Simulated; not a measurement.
## Angle-resolved view of monolayer HfNCl

Wanted: the bands by layer, the work function or ionisation potential, and valence spectra of monolayer HfNCl. Spin–orbit coupling is left out of the bands unless a step names it.

Method: DFT, PBEsol, plane-wave PAW, default files, scalar-relativistic.

**1. The starting structure**

The cell holds 6 atoms: 2 Cl, 2 Hf and 2 N. Cell: a = 3.565 Å, b = 3.565 Å, c = 21.205 Å, α = 90.0°, β = 90.0°, γ = 120.0°. It derives from HfNCl. How the cell was made: sheets cut from a layered crystal; 1 sheet. Regions: L1, 1 atom (1 Cl); L2, 2 atoms (1 N and 1 Hf); L3, 2 atoms (1 Hf and 1 N); rest, 1 atom (1 Cl). Vacuum lies along c.

**2. Bands by layer**

The main run: bands along the zone's path, the projected DOS and the planar potential.

input.yaml

```yaml
crystal:
  lattice:
    - [3.5645868965, -3.0e-10, 0.0]
    - [-1.782293448, 3.0870228065, 0.0]
    - [0.0, 0.0, 21.2052067751]
  atoms:
    - { symbol: Cl, position: [0.3333333333, 0.6666666667, 0.6446579535] }
    - { symbol: Hf, position: [0.6666666667, 0.3333333333, 0.5607575879] }
    - { symbol: "N", position: [0.0, 0.0, 0.5401408218] }
    - { symbol: "N", position: [0.6666666667, 0.3333333333, 0.4598591782] }
    - { symbol: Hf, position: [0.0, 0.0, 0.4392424121] }
    - { symbol: Cl, position: [0.3333333333, 0.6666666667, 0.3553420465] }
kpoints:
  mp_grid: { grid: [12, 12, 1] }
scf:
  occupations: { method: fermi_dirac, width: 0.02 }
  n_extra_bands: 8
hamiltonian:
  xc: pbesol
  pseudopotentials: { kind: paw }
output:
  forces: true
  write_potential: true
  volumetric_format: []
  efg: { contact_densities: true }
  dos:
    projected: true
    de: 0.05
    e_range: [-30, 12]
    method: { smearing: { sigma: 0.12, scheme: gaussian } }
  eigenstates:
    kpoints:
      - [0.33333333, 0.33333333, 0.0]
      - [0.31666667, 0.31666667, 0.0]
      - [0.3, 0.3, 0.0]
      - [0.28333333, 0.28333333, 0.0]
      - [0.26666667, 0.26666667, 0.0]
      - [0.25, 0.25, 0.0]
      # [... 40 more points ...]
      - [0.36666667, 0.26666667, 0.0]
      - [0.35, 0.3, 0.0]
    e_range: [-8.0, 6.0]
    unfold:
      supercell_matrix: [[1, 0, 0], [0, 1, 0], [0, 0, 1]]
      layers: { axis: 3, edges: [0.166709, 0.428344, 0.571656, 0.573002, 0.83329] }
```

Run with:

```console
$ dft run input.yaml --threads 4 --pin off --max-ram 10240MiB --backend cpu --events-out ev --progress --plain --runs-dir out
```

Numbers of over 12 decimals in the logs are rounded to 6 here.

The log of the run:

```text
scf.n_extra_bands = 8 over 38 filled bands (N_el = 76.0): the run solves 46 bands
Hf: output.efg is read without spin–orbit coupling, which moves field gradients at and beside such atoms by some per cent and up to a factor of two; PAW files take it under magnetization.noncollinear and magnetization.spin_orbit
Engine: dft, aarch64-unknown-linux-gnu
Pseudopotentials: kind: paw
Pseudopotential: Cl, paw, valence charge 7, recommended cutoff 420 eV (normal), Cl.paw
Pseudopotential: Hf, paw, valence charge 26, recommended cutoff 420 eV (normal), Hf.paw
Pseudopotential: N, paw, valence charge 5, recommended cutoff 420 eV (normal), N.paw
Functional definition: PBEsol
  exchange = pbesol_x
  correlation = pbesol_c
Crystal: 6 atoms, lattice volume = 233.341 Å³
Basis set: ecut = 420 eV, 4493 PW (Γ), exchange–correlation on 48×48×288 points (8 copies of the dense FFT grid, shifted against one another)
Bands: 46, of which v1, the nominal top of the filled ones, is band 38 counted from 1 (37 counted from 0)
Symmetry: 12 space group operations
Space group: P-3m1 (ITA 164), of the structure as read, at distance tolerance 6.2e-5 Å
k-points: 19 of 144
Non-local potential: Cl, projectors of the file, l = 0: 2, l = 1: 2, l = 2: 2
Non-local potential: Hf, projectors of the file, l = 0: 3, l = 1: 2, l = 2: 2, l = 3: 3
Non-local potential: N, projectors of the file, l = 0: 2, l = 1: 2, l = 2: 1
PAW form: soft (Blöchl's): semilocal exchange-correlation on the pseudo side does not see the compensation charge
PAW frozen core: Cl, regenerated for the run's functional, and the local potential with it (the file was generated under x = pbe(κ = 0.804, μ = 0.219515), c = pbe(β = 0.066725))
PAW frozen core: Hf, regenerated for the run's functional, and the local potential with it (the file was generated under x = pbe(κ = 0.804, μ = 0.219515), c = pbe(β = 0.066725))
PAW frozen core: N, regenerated for the run's functional, and the local potential with it (the file was generated under x = pbe(κ = 0.804, μ = 0.219515), c = pbe(β = 0.066725))
PAW one-centre angular grid: Cl, 110 points (default); XC on 64 Gauss nodes
PAW one-centre angular grid: Hf, 590 points (default); XC on 64 Gauss nodes
PAW one-centre angular grid: N, 110 points (default); XC on 64 Gauss nodes
Initial density: superposition of atomic densities (neutral atoms: chi_scale 0, normalization atom), corrected by the library's trained network
Initial wavefunctions: pseudopotential atomic-orbital guess
Functional: x = pbesol(κ = 0.804, μ = 0.123457), c = pbesol(β = 0.046)
SCF iter   1: F=—  HF=-34086.153776 eV  |F-HF|=—  |Δ(HF+E_count)|=         —  Δρ=6.27e-3  dr2=2.14e-1  ethr=1.77e-3  ⟨swp⟩=7.8  Hψ=3881  notcnv=0
preconditioner: auto → Resta (q_TF=auto, 2.263 Å⁻¹)  ε∞=2.5  [insulator: Δε(μ)=2.162 eV  Ē_g=16.773 eV  σ=0.020 eV  W_gap=1.00  n_scr=56 (ndim 8)  ℏωp=20.6 eV  f_vac=0.588  D(μ)=0.00/eV (n_scr^D=0)  ε∞_Penn≈2.5  vacuum switching on, ρ_ref=2.0e-2 e/Å³]
SCF iter   2: F=—  HF=-34086.109689 eV  |F-HF|=—  |Δ(HF+E_count)|=   4.41e-2  Δρ=1.74e-3  dr2=7.58e-3  ethr=2.82e-4  ⟨swp⟩=3.0  Hψ=1552  notcnv=0  defer=49
SCF iter   3: F=—  HF=-34086.109394 eV  |F-HF|=—  |Δ(HF+E_count)|=   2.95e-4  Δρ=8.89e-4  dr2=2.04e-3  ethr=9.97e-6  ⟨swp⟩=2.0  Hψ=1562  notcnv=0  defer=49
SCF iter   4: F=—  HF=-34086.109554 eV  |F-HF|=—  |Δ(HF+E_count)|=   1.60e-4  Δρ=4.62e-4  dr2=9.31e-4  ethr=2.68e-6  ⟨swp⟩=2.0  Hψ=1460  notcnv=0  defer=49
SCF iter   5: F=—  HF=-34086.109493 eV  |F-HF|=—  |Δ(HF+E_count)|=   6.12e-5  Δρ=1.22e-4  dr2=4.39e-5  ethr=1.22e-6  ⟨swp⟩=3.0  Hψ=1521  notcnv=0  defer=49
SCF iter   6: F=—  HF=-34086.109631 eV  |F-HF|=—  |Δ(HF+E_count)|=   1.37e-4  Δρ=4.88e-5  dr2=6.51e-6  ethr=5.78e-8  ⟨swp⟩=2.0  Hψ=1548  notcnv=0  defer=49
SCF iter   7: F=—  HF=-34086.109632 eV  |F-HF|=—  |Δ(HF+E_count)|=   1.82e-6  Δρ=1.29e-5  dr2=3.55e-7  ethr=8.57e-9  ⟨swp⟩=2.3  Hψ=1457  notcnv=0  defer=49
SCF iter   8: F=-34086.109633 eV  HF=-34086.109633 eV  |F-HF|=2.25e-8  |Δ(HF+E_count)|=   7.62e-7  Δρ=3.00e-6  dr2=1.86e-8  ethr=1.32e-10  ⟨swp⟩=19.9  Hψ=8415  notcnv=0
SCF 1 converged in 8 iterations: F = -34086.109633 eV  dr2 = 1.86e-8
  greatest PAW one-centre occupation: 0.998 electrons in one spin orbital (limit 2), on the Hf atom at site 4 (counted from 0), in its partial waves of l = 3
NSCF: frozen V_eff on 48 k-points
SCF converged after 8 iterations
Free energy (F): -34086.109633 eV
Harris-Foulkes:  -34086.109633 eV  (|F-HF|=2.25e-8)
Internal energy: -34086.109633 eV  (E = F + TS)
E sigma→0 (E₀):  -34086.109633 eV
Fermi energy:    2.015601 eV
--- Per-component energies (eV) ---
  E_band       = -1006.973863
  E_kinetic    = 1430.459241
  E_local      = -96853.547714  (includes V_loc(G=0)·N_el)
  E_nonlocal   = -2325.442095
  E_hartree    = 47430.747174
  E_xc         = -927.405277
  E_vxc        = -928.145091  (∫ρ·V_xc dr)
  E_paw        = -15142.646449  (= ΣΔE_a)
  E_vpaw       = 2808.225393  (= ΣTr[D̂ρ^β])
  E_aug_tail   = 0.000376  (compensation charges beyond the density's cutoff)
  E_ewald      = 32299.009866
  E_core_change = 2.715245  (= ΣΔE_core)
  E_smearing   = -0.000000  (= −TS)
  E_closure    = -0.000000  (closes the sum)
  Σ components = -34086.109633   (vs F -34086.109633, Δ=0.00e0)
--- Forces (eV/Å), atoms counted from 1 ---
  atom   1  Cl     0.00000000     0.00000000     0.06576641
  atom   2  Hf    -0.00000000     0.00000000     0.04169623
  atom   3  N     -0.00000000    -0.00000000     0.01403097
  atom   4  N      0.00000000     0.00000000    -0.01403097
  atom   5  Hf    -0.00000000    -0.00000000    -0.04169623
  atom   6  Cl    -0.00000000    -0.00000000    -0.06576641
  max |Σ_I F_I| component: 8.79e-17 eV/Å
--- PAW observables at the nuclei: V_zz in 10²¹ V/m², potentials from the cell's mean, atoms counted from 1 ---
  atom   1  Cl V_zz =    +0.984613   η = 0.0000   by run symmetry: allowed
            electrostatic potential = -1770.248012 V   contact ρ = 24018.154259 e/Å³
  atom   2  Hf V_zz =   +13.395083   η = 0.0000   by run symmetry: allowed
            electrostatic potential = -14165.632703 V   contact ρ = 7519050.516861 e/Å³
  atom   3  N  V_zz =    -0.577143   η = 0.0000   by run symmetry: allowed
            electrostatic potential = -508.345339 V   contact ρ = 1404.476681 e/Å³
  atom   4  N  V_zz =    -0.577143   η = 0.0000   by run symmetry: allowed
            electrostatic potential = -508.345339 V   contact ρ = 1404.476681 e/Å³
  atom   5  Hf V_zz =   +13.395083   η = 0.0000   by run symmetry: allowed
            electrostatic potential = -14165.632703 V   contact ρ = 7519050.516861 e/Å³
  atom   6  Cl V_zz =    +0.984613   η = 0.0000   by run symmetry: allowed
            electrostatic potential = -1770.248012 V   contact ρ = 24018.154259 e/Å³
--- Band table (eV; the first three rows and the last of 19) ---
  k-point 0: bands = [... 34 lower, -0.4700, -0.4068, -0.4068, 0.8356, 4.2961, 4.2961, 4.7160, 5.4961, ... 4 higher]
  k-point 1: bands = [... 34 lower, -0.5961, -0.5855, -0.3967, 0.8334, 4.3568, 4.3696, 4.7692, 5.5622, ... 4 higher]
  k-point 2: bands = [... 34 lower, -0.8301, -0.8044, -0.4408, 0.7095, 4.4913, 4.5068, 5.0490, 5.7330, ... 4 higher]
  k-point 18: bands = [... 34 lower, -1.3594, -0.4536, -0.4536, 0.7434, 3.1718, 4.4390, 6.2818, 6.2818, ... 4 higher]
```

Run time: 13 s. Hardware: 4 threads of Arm Neoverse V1, shared host; peak memory 0.8 GiB; 45 s of CPU time.

Reading the cycles: dr2 is the Hartree energy of the density residual (eV), the measure of convergence; HF is the Harris–Foulkes estimate of the energy, which meets the free energy F at convergence.

Numbers from this step:

```yaml
free_energy: -34086.1096 eV
fermi_energy: 2.016 eV
symmetry_operations: 12
gap_on_the_k_mesh: 2.336 eV
zero_of_energy: valence-band maximum
share_of_occupied_states_in_no_projected_shell: 0.0029 of the occupied states in the window
ionisation_potential_upper_face: 6.678 eV
upper_vacuum_level_less_the_lowest_empty_level_kohn_sham_affinity: 4.341 eV
ionisation_potential_lower_face: 6.678 eV
```

A(k,E), total over k along the path and E. Zero: valence-band maximum.

Ten even steps from '0' (0.06 eV⁻¹) to '9' (4.60 eV⁻¹), each cell a mean:
```
555445555432223345544455544555
666542113554334542245655566666
011345543367776433333334332110
001233344333332333345444332100
222112334566666655422232101222
000210000112221100000000121000
222000000000000000000000001222
000000000000000000000000000000
000000000000000000000000000000
000000000000000000000000000000
111000001222222210000000000111
122332222111111122223344544221
333333212235654322234433222333
345667888897678887754322234543
554433445543333554567876664455
432344565421112456544578776444
789876665578887545665444456787
655566556778987766578766667766
554455444331112333311111111245
011110000000000000122211122210
000000000000000000000112110000
000000000000000000000000000000
```
Columns: k along the path (Å⁻¹) from 0 to 2.78; rows upwards: E (eV) from -6.52 to 6.26.

A(k,E), top over k along the path and E. Zero: valence-band maximum.

Values in eV⁻¹, 12 rows by 16 columns, each cell a mean:
```
0.76 0.71 0.56 0.49 0.61 0.66 0.57 0.61 0.68 0.58 0.62 0.67 0.67 0.72 0.76 0.76
0.13 0.24 0.46 0.48 0.43 0.56 0.75 0.67 0.45 0.40 0.36 0.39 0.43 0.39 0.22 0.13
0.14 0.13 0.15 0.25 0.38 0.51 0.53 0.52 0.46 0.36 0.27 0.19 0.15 0.11 0.13 0.14
0.10 0.09 0.04 0.03 0.04 0.05 0.06 0.06 0.04 0.03 0.02 0.02 0.03 0.05 0.10 0.10
0.02 0.02 0.02 0.02 0.02 0.03 0.03 0.03 0.03 0.02 0.02 0.02 0.02 0.02 0.02 0.02
0.04 0.04 0.04 0.05 0.10 0.15 0.16 0.16 0.12 0.06 0.04 0.04 0.03 0.03 0.04 0.04
0.15 0.20 0.24 0.25 0.24 0.32 0.51 0.40 0.28 0.28 0.28 0.25 0.23 0.21 0.19 0.15
0.48 0.57 0.68 0.85 1.10 1.32 1.14 1.25 1.23 0.96 0.83 0.68 0.54 0.51 0.45 0.46
0.88 0.81 0.75 0.81 0.81 0.51 0.39 0.45 0.66 0.84 0.72 0.83 0.99 1.03 1.05 0.92
0.98 0.99 0.98 0.81 0.56 0.61 0.75 0.68 0.56 0.66 0.89 0.91 0.87 0.88 0.90 0.97
0.39 0.33 0.27 0.23 0.19 0.11 0.07 0.08 0.16 0.20 0.21 0.22 0.21 0.24 0.29 0.38
0.03 0.03 0.03 0.02 0.02 0.02 0.02 0.02 0.02 0.02 0.03 0.06 0.11 0.08 0.04 0.03
```
Columns: k along the path (Å⁻¹) from 0 to 2.78; rows upwards: E (eV) from -6.52 to 6.26.

A(k,E), middle over k along the path and E. Zero: valence-band maximum.

Ten even steps from '0' (0.03 eV⁻¹) to '9' (2.59 eV⁻¹), each cell a mean:
```
443333443110000123433344433344
455432112432122432234444445544
001245543355555323333334332100
001333344322322333345544433100
332123334566666555422333211233
001320000112221100000001232000
333100000000000000000000002333
100000000000000000000000000001
000000000000000000000000000000
000000000000000000000000000000
221000001222222210000000001122
233433322111111122333466765432
444444211111221111245544322334
445556665432223445543222234544
553322222222222222333332343355
111111233321111333323456532211
234444444578887644554333344332
443334456789998775433332234444
333445443332122333310000000123
000000000000000000122211112210
000000000000000000000112110000
000000000000000000000000000000
```
Columns: k along the path (Å⁻¹) from 0 to 2.78; rows upwards: E (eV) from -6.52 to 6.26.

Peaks of A(k,E) at the labelled points: for each region the eleven nearest the zero at most, each over 6 % of that point's highest, and the highest may be left out; weight and spread sum the levels within three half widths or 0.3 eV, so near peaks share levels. Peaks of the spectral function, the first 40 of 96 rows:

| point | weight on | E (eV) | A (1/eV) | weight near the peak | rms spread of levels (eV) |
| --- | --- | --- | --- | --- | --- |
| K | total | -4.52 | 4.51 | 2 | 0 |
| K | total | -3.64 | 5.75 | 3 | 0.075 |
| K | total | -3.06 | 4.743 | 2 | 0.02 |
| K | total | -2.2 | 4.578 | 2 | 0 |
| K | total | -1.28 | 4.447 | 2 | 0 |
| K | total | -0.1 | 2.25 | 1 | 0 |
| K | total | 2.34 | 2.201 | 1 | 0 |
| K | total | 3.6 | 2.219 | 1 | 0 |
| K | total | 5.44 | 4.551 | 2 | 0 |
| K | total | 5.94 | 2.965 | 2 | 0.163 |
| K | total | 6.26 | 2.847 | 2 | 0.163 |
| K | top | -4.52 | 1.425 | 0.634 | 0 |
| K | top | -3.62 | 2.145 | 0.965 | 0.039 |
| K | top | -3.06 | 2.002 | 0.876 | 0.02 |
| K | top | -2.2 | 0.939 | 0.394 | 0 |
| K | top | -1.3 | 0.784 | 0.347 | 0 |
| K | top | 2.34 | 0.247 | 0.109 | 0 |
| K | top | 3.6 | 0.343 | 0.152 | 0 |
| K | top | 5.44 | 1.264 | 0.56 | 0 |
| K | top | 5.94 | 0.769 | 0.539 | 0.163 |
| K | top | 6.26 | 0.782 | 0.539 | 0.163 |
| K | middle | -4.52 | 1.635 | 0.72 | 0 |
| K | middle | -3.78 | 2.16 | 1.06 | 0.061 |
| K | middle | -3.06 | 0.719 | 0.239 | 0.02 |
| K | middle | -2.2 | 2.68 | 1.204 | 0 |
| K | middle | -1.28 | 2.836 | 1.285 | 0 |
| K | middle | -0.1 | 1.996 | 0.908 | 0 |
| K | middle | 2.34 | 1.675 | 0.768 | 0 |
| K | middle | 3.6 | 1.493 | 0.678 | 0 |
| K | middle | 5.44 | 1.989 | 0.866 | 0 |
| K | middle | 5.94 | 1.398 | 0.902 | 0.163 |
| K | middle | 6.26 | 1.255 | 0.902 | 0.163 |
| Γ | total | -4 | 6.478 | 3 | 0.035 |
| Γ | total | -3.4 | 6.073 | 3 | 0.057 |
| Γ | total | -2.24 | 2.487 | 1 | 0 |
| Γ | total | -1.28 | 8.26 | 4 | 0.032 |
| Γ | total | 0 | 2.29 | 1 | 0 |
| Γ | total | 3.46 | 4.61 | 3 | 0.198 |
| Γ | total | 3.88 | 2.844 | 3 | 0.198 |
| Γ | total | 4.66 | 4.976 | 3 | 0.134 |

The DOS has structure finer than the step of the table below, so its rows give means over 1 eV, whole bins alone (the curve runs from -16.9 to 5.71 eV). Peaks (eV: height): total -10.7: 112; Hf 4f -10.7: 111; Cl 3p -3.8: 4.87, -3.2: 4.37, -2.0: 3.65, -1.4: 3.65; N 2p -3.8: 2.94, -3.2: 2.12, -1.4: 2.82, -0.5: 3.34; Hf 5d 3.7: 3.56, 4.2: 2.87, 4.7: 3.46, 5.4: 3.76.

* holds the states left over by the projection beside any projected weight of its own. Table of DOS by E, zero at the valence-band maximum; means over each step; 7 of 9 lines; values in states/eV/cell:

| E (eV) | total | Hf 4f | Cl 3p | N 2p | Hf 5d | N 2s | Hf 6s |
| --- | --- | --- | --- | --- | --- | --- | --- |
| -16 | 0 | 0 | 0 | 0 | 0 | 0 | 0 |
| -15 | 1.40 | 0.00171 | 0.00711 | 0.00578 | 0.0364 | 0.0539 | 0.190 |
| -14 | 2.61 | 0.00575 | 0.00902 | 0.00679 | 0.172 | 0.0202 | 0.0688 |
| -13 | 2.76 | 0.158 | 0.00499 | 0.0171 | 0.435 | 1.67 | 0.225 |
| -12 | 1.23 | 0.103 | 0.00222 | 0.00156 | 0.259 | 0.806 | 0.0108 |
| -11 | 26.3 | 26.1 | 0.00821 | 0.0569 | 0.0453 | 0.0997 | 0.0162 |
| -10 | 1.67 | 1.57 | 0.00180 | 0.00402 | 0.0274 | 0.0573 | 0.00455 |
| -9 | 0 | 0 | 0 | 0 | 0 | 0 | 0 |
| -8 | 0 | 0 | 0 | 0 | 0 | 0 | 0 |
| -7 | 0 | 0 | 0 | 0 | 0 | 0 | 0 |
| -6 | 0.0487 | 1.3e-4 | 0.0117 | 0.0173 | 0.0134 | 2.9e-5 | 0.00548 |
| -5 | 1.73 | 0.00535 | 0.462 | 0.636 | 0.420 | 0.00599 | 0.156 |
| -4 | 6.13 | 0.00916 | 2.75 | 1.72 | 1.29 | 0.0526 | 0.155 |
| -3 | 5.40 | 0.00955 | 2.85 | 1.24 | 1.07 | 0.0390 | 0.0867 |
| -2 | 5.50 | 0.0181 | 3.13 | 1.60 | 0.606 | 0.0210 | 0.0364 |
| -1 | 3.62 | 0.0144 | 1.21 | 1.82 | 0.492 | 0.00530 | 0.0285 |
| 0 | 1.57 | 0.00594 | 0.271 | 1.08 | 0.153 | 0.00233 | 0.0154 |
| 1 | 0 | 0 | 0 | 0 | 0 | 0 | 0 |
| 2 | 0.109 | 0 | 0.00645 | 0.0133 | 0.0860 | 3.4e-5 | 8.5e-4 |
| 3 | 0.858 | 6.0e-4 | 0.0185 | 0.109 | 0.677 | 0.00345 | 0.0240 |
| 4 | 3.36 | 0.00163 | 0.141 | 0.287 | 2.64 | 0.0287 | 0.108 |
| 5 | 4.20 | 0.00140 | 0.288 | 0.274 | 3.09 | 0.0612 | 0.125 |

This run's widths, added to any smearing of the DOS itself: Gaussian 0.45 eV, Lorentzian 0.05 eV. Table of intensity by binding energy, zero at the valence-band maximum; values in % of the maximum within 13 eV:

| binding energy (eV) | 21.2 eV | 100 eV | 1486.7 eV | 8047.8 eV |
| --- | --- | --- | --- | --- |
| -1 | 0.321 | 0.0376 | 0.00609 | 0.0154 |
| 0 | 14.3 | 1.29 | 0.0889 | 0.401 |
| 1 | 35.2 | 3.37 | 0.282 | 1.31 |
| 2 | 76.0 | 9.81 | 0.668 | 2.42 |
| 3 | 78.7 | 9.33 | 0.803 | 3.78 |
| 4 | 88.3 | 9.98 | 0.901 | 4.56 |
| 5 | 20.8 | 1.94 | 0.244 | 1.52 |
| 6 | 0.662 | 0.0879 | 0.0291 | 0.0664 |
| 7 | 0.186 | 0.0575 | 0.0376 | 0.0482 |
| 8 | 0.107 | 0.0817 | 0.0688 | 0.0769 |
| 9 | 0.0709 | 0.188 | 0.178 | 0.186 |
| 10 | - | 2.51 | 2.48 | 2.52 |
| 11 | - | 39.9 | 39.9 | 39.9 |
| 12 | - | 0.827 | 0.500 | 0.976 |
| 13 | - | 2.44 | 0.815 | 3.42 |
| 14 | - | 3.58 | 0.724 | 6.02 |
| 15 | - | 2.08 | 0.414 | 3.65 |
| 16 | - | 0.0517 | 0.0237 | 0.0738 |

Maxima picked by a test of local sharpness, so broad peaks and shoulders can be missing; peaks within 0.45 eV of a curve's cut are left out. Valence peaks, by row:

| photon energy (eV) | binding energy (eV) | height (% of the maximum within 13 eV) | main shell | its share (%) |
| --- | --- | --- | --- | --- |
| 21.2 | 3.82 | 100 | Cl 3p | 54.06 |
| 21.2 | 3.22 | 88.14 | Cl 3p | 54.89 |
| 21.2 | 1.62 | 78.69 | Cl 3p | 58 |
| 21.2 | 0.47 | 37.71 | N 2p | 60.87 |
| 100 | 14.37 | 10.88 | Cl 3s | 97.6 |
| 100 | 10.67 | 100 | Hf 4f | 99.57 |
| 100 | 3.82 | 11.35 | Cl 3p | 80.61 |
| 100 | 3.17 | 10.06 | Cl 3p | 82.45 |
| 1487 | 10.67 | 100 | Hf 4f | 99.92 |
| 8048 | 14.37 | 18.47 | Cl 3s | 93.55 |
| 8048 | 12.57 | 5.227 | N 2s | 37.5 |
| 8048 | 10.67 | 100 | Hf 4f | 99.45 |
| 8048 | 3.82 | 4.995 | Hf 5d | 67.46 |

The planar mean, electrostatic potential oscillates, so the rows of the table below give means over windows of 1 Å about each position, cut where the curve ends. Its maxima inside the range that stand out by 2 % of the span (Å: eV): 8.2: -1.55, 10.6: 1.27, 13.0: -1.55. Its minima: 7.7: -5.15, 9.6: -14.3, 11.6: -14.3, 13.5: -5.15.

From the valence-band maximum. The planar mean, electrostatic potential by z; means over each step:

| z (Å) | planar mean, electrostatic potential (eV) |
| --- | --- |
| 0 | 6.68 |
| 1 | 6.68 |
| 2 | 6.68 |
| 3 | 6.68 |
| 4 | 6.68 |
| 5 | 6.67 |
| 6 | 6.33 |
| 7 | 0.218 |
| 8 | -3.35 |
| 9 | -8.55 |
| 10 | -7.88 |
| 11 | -4.81 |
| 12 | -10.6 |
| 13 | -3.09 |
| 14 | -1.79 |
| 15 | 5.95 |
| 16 | 6.65 |
| 17 | 6.68 |
| 18 | 6.68 |
| 19 | 6.68 |
| 20 | 6.68 |
| 21 | 6.68 |

[end of part 1 of 2]

[Logs are printed without paths, hosts, clocks, repeated set-up lines and the standing remarks that a program may print on its own settings, such as how far it seeks lower states.]

[Hosts, paths, dates, database ids (printed as entryN), source tags and the programs' standing remarks are cut or masked in the printed files.]

[Maps of the electrostatic potential energy from the program leave out the sawtooth potential of an applied field or a dipole correction, so their vacuum need not be flat; work functions include it.]
